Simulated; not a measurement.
Entries from a set of simulations; values are calculated unless marked as measured.

CuPd (Skaergaardite, Pm-3m): relaxing the cell for a phonon run. It takes space group Pm-3m (No. 221, cubic). The conventional cell has a = 2.961 Å, b = 2.961 Å, c = 2.961 Å, α = 90.00°, β = 90.00°, γ = 90.00°. Cu has 8 Pd at 2.56 Å nearest. Nearest to Pd lie 8 Cu at 2.56 Å. Farther neighbours are not listed. The calculation used DFT PBEsol, scalar-relativistic, plane waves, PAW; PAW set soft_1, with cutoff 420 eV, 16×16×16 k-mesh, Methfessel-Paxton occupations, smearing width 0.2 eV, PAW set soft 1 in one of its runs. The space group after relaxation (within 0.01 Å) is Pm-3m and the lattice constant a is 2.961 Å. The lattice constant b is 2.961 Å, the lattice constant c is 2.961 Å and the volume per atom is 13.0 Å³. It took 3 runs, 8.8 s in all on 4 threads of Arm Neoverse V1, shared host (the runs of this entry). The forces vanish by symmetry and the pressure is -0.001 GPa, within the tolerances set. The cell now holds 12.98 Å³/atom. The relaxation keeps the symmetry of its start, so it says nothing on stability against lower symmetry. The database entry behind the starting cell differs from later determinations by our own check (about 0.35 % long). The runs are without spin polarisation, although the cell has an odd electron count. The PAW files were made for PBE and serve the other functionals too.

[Hosts, paths, dates, database ids (printed as entryN), source tags and the programs' standing remarks are cut or masked in the printed files.]
